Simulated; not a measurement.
# Calculated records

**Monolayer Bi2Se3: surface electronic structure**

The cell holds 5 atoms: 3 Se and 2 Bi. Its edges and angles: a = 4.143 Å, b = 4.143 Å, c = 21.966 Å, α = 90.0°, β = 90.0°, γ = 120.0°. It derives from Bi2Se3. How the cell was made: sheets cut from a layered crystal; 1 sheet.; then relaxed. Regions: L1, 1 atom (1 Se); L2, 1 atom (1 Bi); L3, 1 atom (1 Se); rest, 2 atoms (1 Bi and 1 Se). Vacuum lies along c.

- method: DFT, PBE, plane-wave PAW, default files, scalar-relativistic
- program: unnamed code
- settings of one run: cutoff 420 eV, 6×6×1 k-mesh, Fermi-Dirac occupations, smearing width 0.02 eV, photon energies (21.2, 150, 600, 1486.7, 9251.7) eV, gaussian fwhm 0.15 eV, lorentzian fwhm at zero 0.05 eV, lorentzian slope 0.08 eV per eV, sample temperature 20 K, light linear, analyser angle 54.7 deg from the beam (unpolarised) or the polarisation (linear), emission gaussian fwhm 0.8 eV, DOS method Gaussian, spectral half width 0.15 eV, supercell matrix ([1, 0, 0], [0, 1, 0], [0, 0, 1]), primitive lattice ([4.143, 0.0, 0.0], [-2.0715, 3.587943, 0.0], [0.0, 0.0, 21.966184]) Å, paw
- cost: 4 runs, 2.2 min in all on 2 threads of Arm Neoverse N1, shared host (the runs of this entry)
- notes: The program’s warnings: gradients without spin orbit. At 1486.7 eV the valence spectrum has its highest listed peaks within 13 eV at 0.2 eV (Se 4p), 0.6 eV (Se 4p), 0.9 eV (Se 4p), 1.8 eV (Se 4p) and 2.2 eV (Se 4p), and the deeper Bi 5d line at 22.5 eV is higher still (without the spin–orbit splitting that a measurement shows). Spin–orbit coupling is left out, which matters for the heavy atoms here. The affinity uses the Kohn–Sham gap, which is too small, so the true affinity is lower and the true ionisation potential usually higher.
- ionisation potential: 5.96 eV
- electron affinity (Kohn–Sham): 5.06 eV

The valence top of monolayer Bi2Se3 lies 5.96 eV below the vacuum and the lowest empty level 5.06 eV. The gap on the path is indirect, from a point between Γ and M to Γ.

[Hosts, paths, dates, database ids (printed as entryN), source tags and the programs' standing remarks are cut or masked in the printed files.]

[Maps of the electrostatic potential energy from the program leave out the sawtooth potential of an applied field or a dipole correction, so their vacuum need not be flat; work functions include it.]
